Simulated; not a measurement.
# Band gap of Te2Mo (layers cut from the bulk crystal) from density functionals to GW

Aim: the gap of Te2Mo (layers cut from the bulk crystal) at several levels of theory on one structure, with the time that each takes.

Calculated with an electronic-structure code; density functionals, hybrids and G0W0, plane waves, PAW.

This is a report of a sequence of runs, with most program output left out.

In doubt: masses and optical values from hybrid runs of this build are listed as unsure, which bears on the screening that GW takes from such a start.

### 1. The structure

The cell holds 6 atoms: 4 Te and 2 Mo. Its edges and angles: a = 3.439 Å, b = 3.439 Å, c = 43.800 Å, α = 90.0°, β = 90.0°, γ = 120.0°. It derives from Te2Mo. Regions: layer 1, 3 atoms (2 Te and 1 Mo); layer 2, 3 atoms (2 Te and 1 Mo). Vacuum lies along c.

The structure was relaxed with PBEsol-D3(BJ). In the band run's own cell and settings the largest force is 0.12 eV/Å. The runs that relaxed it are not among those shown. Spin-orbit coupling is left out unless a step names it. The Coulomb interaction is cut off across the vacuum.

The logs state that the PAW files were generated under PBE.

### 2. PBEsol on the 6×6×1 mesh

Levels along a band path and on the mesh show where this functional puts the band edges.

This step: DFT, PBEsol, plane waves, PAW; PAW set soft_1.

Contents of input.yaml:

```yaml
crystal:
  lattice:
    - [3.4390311384, 0.0, 0.0]
    - [-1.7195155692, 2.9782883303, 0.0]
    - [0.0, 0.0, 43.8]
  atoms:
    - { symbol: Te, position: [0.3333333333, 0.6666666667, 0.3824154895] }
    - { symbol: Mo, position: [0.6666666667, 0.3333333333, 0.4238373024] }
    - { symbol: Te, position: [0.3333333333, 0.6666666667, 0.4653428773] }
    - { symbol: Te, position: [0.6666666667, 0.3333333333, 0.5346571227] }
    - { symbol: Mo, position: [0.3333333333, 0.6666666667, 0.5761626976] }
    - { symbol: Te, position: [0.6666666667, 0.3333333333, 0.6175845105] }
  periodic: [true, true, false]
kpoints:
  mp_grid: { grid: [6, 6, 1] }
  band_path:
    path:
      - [0, 0, 0]
      - [0.5, 0, 0]
      - [0.3333333333333, 0.3333333333333, 0]
      - [0, 0, 0]
    npoints: 10
hamiltonian:
  xc: pbesol
  pseudopotentials: { kind: paw, paw: { folder: soft_1 }, xc_functional: pbe }
scf:
  occupations: { method: fermi_dirac, width: 0.02 }
  n_extra_bands: 6
output:
  eigenvalues: true
  forces: true
  stress: true
  write_density: true
  write_potential: true
  elf: true
  volumetric_format: npy
```

Launch:

```console
> dft run input.yaml --threads 2 --pin off --max-ram 73728MiB --backend cuda --events-out ev --progress --plain --runs-dir out --devices 1 --max-vram 13GiB
```

Wall time 8.2 s (1 × NVIDIA H100 80GB HBM3 (shared by 6 runs) with 2 threads of AMD EPYC 7R13 (Zen 3), shared host); peak memory 1.1 GiB.

Numbers from this step:

```yaml
filled_bands: 46
gap: 0.6483 eV
valence_top_at: Γ
conduction_bottom_at: k = (0.200, 0.200, 0.000)
least_direct_gap: 1.260 eV
cell_height: 43.8 Å
thickness_between_outer_atoms: 10.30 Å
ionisation_potential_top_face: 4.585 eV
electron_affinity_top_face: 3.936 eV
```

Over mesh and path the gap is 0.648 eV, from k = Γ to k = (0.200, 0.200, 0.000). The least direct gap found is 1.260 eV, at k = (0.333, 0.333, 0.000). On the 6×6×1 mesh alone the same run gives 0.754 eV, so that mesh misses an edge of PBEsol: 0.754 − 0.648 = +0.106 eV. The program's warnings for this run: xc potential rough in thin density.

### 3. PBEsol+SOC on the 6×6×1 mesh

This run has two-component orbitals with spin-orbit coupling.

This step: DFT, PBEsol with spin-orbit coupling, plane waves, PAW; PAW set soft_1.

Changes to input.yaml since step 2:

```diff
@@ -17,13 +17,16 @@
     path:
-      - [0, 0, 0]
-      - [0.5, 0, 0]
-      - [0.3333333333333, 0.3333333333333, 0]
-      - [0, 0, 0]
-    npoints: 10
+      - [0.0, 0.0, 0.0]
+      - [0.5, 0.0, 0.0]
+      - [0.3333333333, 0.3333333333, 0.0]
+      - [0.2, 0.2, 0.0]
+    npoints: 1
 hamiltonian:
   xc: pbesol
-  pseudopotentials: { kind: paw, paw: { folder: soft_1 }, xc_functional: pbe }
+  pseudopotentials: { kind: paw_fr, paw: { folder: soft_1 }, xc_functional: pbe }
 scf:
   occupations: { method: fermi_dirac, width: 0.02 }
-  n_extra_bands: 6
+  n_extra_bands: 12
+magnetization:
+  noncollinear: true
+  spin_orbit: true
 output:
@@ -32,5 +35 @@
   stress: true
-  write_density: true
-  write_potential: true
-  elf: true
-  volumetric_format: npy
```

Wall time 7.8 s (1 × NVIDIA H100 80GB HBM3 (shared by 6 runs) with 2 threads); peak memory 1.2 GiB; 9.9 s of CPU time.

This step gave:

- gap: 0.6569 eV
- valence top at: Γ
- conduction bottom at: k = (0.200, 0.200, 0.000)
- least direct gap: 1.190 eV
- cell height: 43.8 Å
- thickness between outer atoms: 10.30 Å
- ionisation potential (top face): 4.570 eV
- electron affinity (top face): 3.913 eV

Over mesh and listed points the gap is 0.657 eV, from k = Γ to k = (0.200, 0.200, 0.000). The least direct gap found is 1.190 eV, at k = (0.333, 0.333, 0.000). On the 6×6×1 mesh alone the same run gives 0.763 eV, so that mesh misses an edge of PBEsol+SOC: 0.763 − 0.657 = +0.106 eV. PBEsol+SOC against PBEsol: 0.657 − 0.648 = +0.009 eV, with the same mesh, set of files (read in its fully relativistic form for the spin-orbit run) and cutoff, and both edges at the same k points. The spin-orbit run sees mesh and listed points alone, so its gap is an upper bound: the coupling can move an edge off these points, and the change over the zone, its sign included where it is small, is not known.

### 4. HSE06 on the 6×6×1 mesh

HSE06 mixes in a quarter of exact exchange at short range.

This step: DFT, HSE06, plane waves, PAW; PAW set soft_1.

Changes to input.yaml since step 3:

```diff
@@ -23,13 +23,8 @@
 hamiltonian:
-  xc: pbesol
-  pseudopotentials: { kind: paw_fr, paw: { folder: soft_1 }, xc_functional: pbe }
+  xc: hse06
+  pseudopotentials: { kind: paw, paw: { folder: soft_1 } }
 scf:
-  occupations: { method: fermi_dirac, width: 0.02 }
-  n_extra_bands: 12
-magnetization:
-  noncollinear: true
-  spin_orbit: true
+  occupations: { method: fixed }
+  n_extra_bands: 6
 output:
   eigenvalues: true
-  forces: true
-  stress: true
```

Run time: 34 s. Hardware: 1 × NVIDIA H100 80GB HBM3 (shared by 6 runs) with 2 threads; peak memory 2 GiB.

This step gave:

| Item | Value |
| --- | --- |
| gap | 1.051 eV |
| valence top at | Γ |
| conduction bottom at | k = (0.200, 0.200, 0.000) |
| least direct gap | 1.723 eV |
| ionisation potential (top face) | 4.829 eV |
| electron affinity (top face) | 3.778 eV |
| exact-exchange fraction | 0.25 |

Over mesh and listed points the gap is 1.051 eV, from k = Γ to k = (0.200, 0.200, 0.000). The least direct gap found is 1.723 eV, at k = (0.333, 0.333, 0.000). On the 6×6×1 mesh alone the same run gives 1.172 eV, so that mesh misses an edge of HSE06: 1.172 − 1.051 = +0.121 eV. HSE06 against PBEsol: 1.051 − 0.648 = +0.403 eV, with the same mesh, files and cutoff, and both edges at the same k points.

### 5. G0W0@PBEsol, 6×6×1 mesh, 596 empty bands, screening to 70 eV, PAW set soft_1 files

G0W0 replaces the xc potential by a self-energy built once from the orbitals of the start. Levels are corrected in the window of bands that the input names, at points of the mesh.

This step: G0W0 on PBEsol, plane waves, PAW; PAW set soft_1.

Changes to input.yaml since step 4:

```diff
@@ -15,16 +15,13 @@
   mp_grid: { grid: [6, 6, 1] }
-  band_path:
-    path:
-      - [0.0, 0.0, 0.0]
-      - [0.5, 0.0, 0.0]
-      - [0.3333333333, 0.3333333333, 0.0]
-      - [0.2, 0.2, 0.0]
-    npoints: 1
 hamiltonian:
-  xc: hse06
-  pseudopotentials: { kind: paw, paw: { folder: soft_1 } }
+  xc: pbesol
+  pseudopotentials: { kind: paw, paw: { folder: soft_1 }, xc_functional: pbe }
 scf:
   occupations: { method: fixed }
-  n_extra_bands: 6
-output:
-  eigenvalues: true
+  convergence: { dr2_threshold: 1.0e-10 }
+gw:
+  n_empty_bands: 596
+  ecut_chi: 70.0
+  qp_bands: [v2, c2]
+  qp_kpoints: band_edges
+  screening: { model: contour_deformation }
```

The job ended after 47 s (1 × NVIDIA H100 80GB HBM3 (shared by 6 runs) with 2 threads; peak memory 2.4 GiB).

Numbers from this step:

| Quantity | Value |
| --- | --- |
| bands summed | 642 |
| plane waves in the screening matrix | 629 |
| G0W0 gap over the corrected points | 1.100 eV |
| k of the valence top | 0, 0, 0 |
| k of the conduction bottom | 0.1667, 0.1667, 0 |
| starting gap on the mesh | 0.7545 eV |
| Z at the valence top | 0.7339 |
| Z at the conduction bottom | 0.7294 |
| least direct G0W0 gap over the corrected points | 1.657 eV |

Over all 7 irreducible mesh points the G0W0 gap is 1.100 eV, from k = Γ to k = (0.167, 0.167, 0.000). The PBEsol gap of this run on the mesh is 0.754 eV. The two states that bound the G0W0 gap lie that far apart at the start, so the correction of the gap is 1.100 − 0.754 = +0.346 eV.

### 6. G0W0@HSE06, 6×6×1 mesh, 277 empty bands, screening to 42 eV, PAW set soft_1 files

This step: G0W0 on HSE06, plane waves, PAW; PAW set soft_1.

Changes to input.yaml since step 5:

```diff
@@ -16,10 +16,9 @@
 hamiltonian:
-  xc: pbesol
-  pseudopotentials: { kind: paw, paw: { folder: soft_1 }, xc_functional: pbe }
+  xc: hse06
+  pseudopotentials: { kind: paw, paw: { folder: soft_1 } }
 scf:
   occupations: { method: fixed }
-  convergence: { dr2_threshold: 1.0e-10 }
 gw:
-  n_empty_bands: 596
-  ecut_chi: 70.0
+  n_empty_bands: 277
+  ecut_chi: 42
   qp_bands: [v2, c2]
```

Elapsed: 64 s, on 1 × NVIDIA H100 80GB HBM3 (shared by 6 runs) with 2 threads; peak memory 2.6 GiB.

This step gave:

```yaml
bands_summed: 323
plane_waves_in_the_screening_matrix: 257
g0w0_gap_over_the_corrected_points: 1.226 eV
k_of_the_valence_top: 0, 0, 0
k_of_the_conduction_bottom: 0.1667, 0.1667, 0
starting_gap_on_the_mesh: 1.172 eV
z_at_the_valence_top: 0.7670
z_at_the_conduction_bottom: 0.7631
least_direct_g0w0_gap_over_the_corrected_points: 1.874 eV
```

Over all 7 irreducible mesh points the G0W0 gap is 1.226 eV, from k = Γ to k = (0.167, 0.167, 0.000). The HSE06 gap of this run on the mesh is 1.172 eV. The two states that bound the G0W0 gap lie that far apart at the start, so the correction of the gap is 1.226 − 1.172 = +0.054 eV. G0W0@HSE06 against G0W0@PBEsol with 642 bands: 1.226 − 1.100 = +0.126 eV. The runs also differ in empty bands (596 and 277) and screening cutoff (eV) (70.0 and 42), so how much of this comes from the start alone is not known.

### 7. The ladder

Each gap is the least one over the points named; times are wall times on shared hosts, not benchmarks. A G0W0 time includes the run's own self-consistent start. Runs with listed points see these and the mesh alone, so an edge that moves elsewhere is missed. Rows marked * are further runs, not shown as steps, whose inputs differ from the G0W0 step on the same start in the columns given; solver thresholds can differ too.

```csv
level,mesh,"files, cutoff","bands summed, screening",points,gap (eV),valence top,conduction bottom,least direct gap (eV),time
PBEsol,6×6×1,"soft_1 PAW, 420 eV",-,mesh and path,0.648,Γ,"(0.200, 0.200, 0.000)",1.260,8.2 s
PBEsol+SOC,6×6×1,"soft_1 PAW, 420 eV",-,mesh and listed points,0.657,Γ,"(0.200, 0.200, 0.000)",1.190,7.8 s
HSE06,6×6×1,"soft_1 PAW, 420 eV",-,mesh and listed points,1.051,Γ,"(0.200, 0.200, 0.000)",1.723,34 s
G0W0@PBEsol*,6×6×1,"soft_1 PAW, 420 eV","284, 38 eV",all 7 irreducible mesh points,1.029,Γ,"(0.167, 0.167, 0.000)",1.660,21 s
G0W0@PBEsol,6×6×1,"soft_1 PAW, 420 eV","642, 70 eV",all 7 irreducible mesh points,1.100,Γ,"(0.167, 0.167, 0.000)",1.657,47 s
G0W0@HSE06,6×6×1,"soft_1 PAW, 420 eV","323, 42 eV",all 7 irreducible mesh points,1.226,Γ,"(0.167, 0.167, 0.000)",1.874,64 s
```

### 8. What came out

```json
{
  "PBEsol, over mesh and path": "0.648 eV",
  "PBEsol+SOC, over mesh and listed points": "0.657 eV",
  "HSE06, over mesh and listed points": "1.051 eV",
  "G0W0@PBEsol (642 bands, 6×6×1), over all 7 irreducible mesh points": "1.100 eV",
  "G0W0@HSE06, over all 7 irreducible mesh points": "1.226 eV",
  "known limits": "finite bands, screening cutoff and k mesh; no spin-orbit coupling in G0W0; screening cutoff under 40 eV in some runs"
}
```

What this shows: The rows run from 0.648 eV (PBEsol) to 1.226 eV (G0W0@HSE06). They differ in bands and screening cutoff of G0W0 and the points over which the gap was sought as well as in level, so only pairs that share these are like for like. PBEsol+SOC against PBEsol: 0.657 − 0.648 = +0.009 eV, with the same mesh, set of files (read in its fully relativistic form for the spin-orbit run) and cutoff, and both edges at the same k points. The spin-orbit run sees mesh and listed points alone, so its gap is an upper bound: the coupling can move an edge off these points, and the change over the zone, its sign included where it is small, is not known. HSE06 against PBEsol: 1.051 − 0.648 = +0.403 eV, with the same mesh, files and cutoff, and both edges at the same k points. G0W0@PBEsol (642 bands, 6×6×1) moves the gap of its own start on the mesh by 1.100 − 0.754 = +0.346 eV, between the same two levels. Over mesh and path, PBEsol puts the conduction bottom at k = (0.200, 0.200, 0.000), where no G0W0 correction was computed. The G0W0 gap over the whole zone is therefore not known from this run; at its settings it can only be equal to or under the 1.100 eV found, and no correction is carried over from another point. For the start itself the gap is 0.648 eV over mesh and path and 0.754 eV on the mesh of the G0W0 run. G0W0@HSE06 moves the gap of its own start on the mesh by 1.226 − 1.172 = +0.054 eV, between the same two levels. Over mesh and listed points, HSE06 puts the conduction bottom at k = (0.200, 0.200, 0.000), where no G0W0 correction was computed. The G0W0 gap over the whole zone is therefore not known from this run; at its settings it can only be equal to or under the 1.226 eV found, and no correction is carried over from another point. For the start itself the gap is 1.051 eV over mesh and listed points and 1.172 eV on the mesh of the G0W0 run. What spin-orbit coupling does to the G0W0 levels was not computed, so no sum with the G0W0 gap is formed. For G0W0@PBEsol: from 284 bands and 38 eV to 642 bands and 70 eV the gap moves by 1.100 − 1.029 = +0.071 eV; bands and screening cutoff rise together, so their parts are not told apart. Two runs can't test a law of convergence, so the limit is not known. The other G0W0 rows are shown at one basis each (323 bands), so their distance from the limit is not known here. The G0W0 runs are scalar-relativistic. No pair of G0W0 runs that differ in the mesh alone is shown (6×6×1 is a supercell whose nearest images lie 21 Å apart), so the error from the mesh is not known here. G0W0 is shown with one set of atomic data (soft_1 PAW), so the error from the files is not known here. A screening cutoff under 40 eV is crude: G0W0@PBEsol with 284 bands at 38 eV.

[Paths, hosts, dates, memory and timing lines, banners, echoed tables and standing remarks are left out of the program output.]

[Logs are printed without paths, hosts, clocks, repeated set-up lines and the standing remarks that a program may print on its own settings, such as how far it seeks lower states.]

[Runs of the session that timed out or met a known fault of the program may be left out.]

[Cells called generated may have been cut or substituted from an entry of the Crystallography Open Database or the Materials Project.]

[Hosts, paths, dates, database ids (printed as entryN), source tags and the programs' standing remarks are cut or masked in the printed files.]
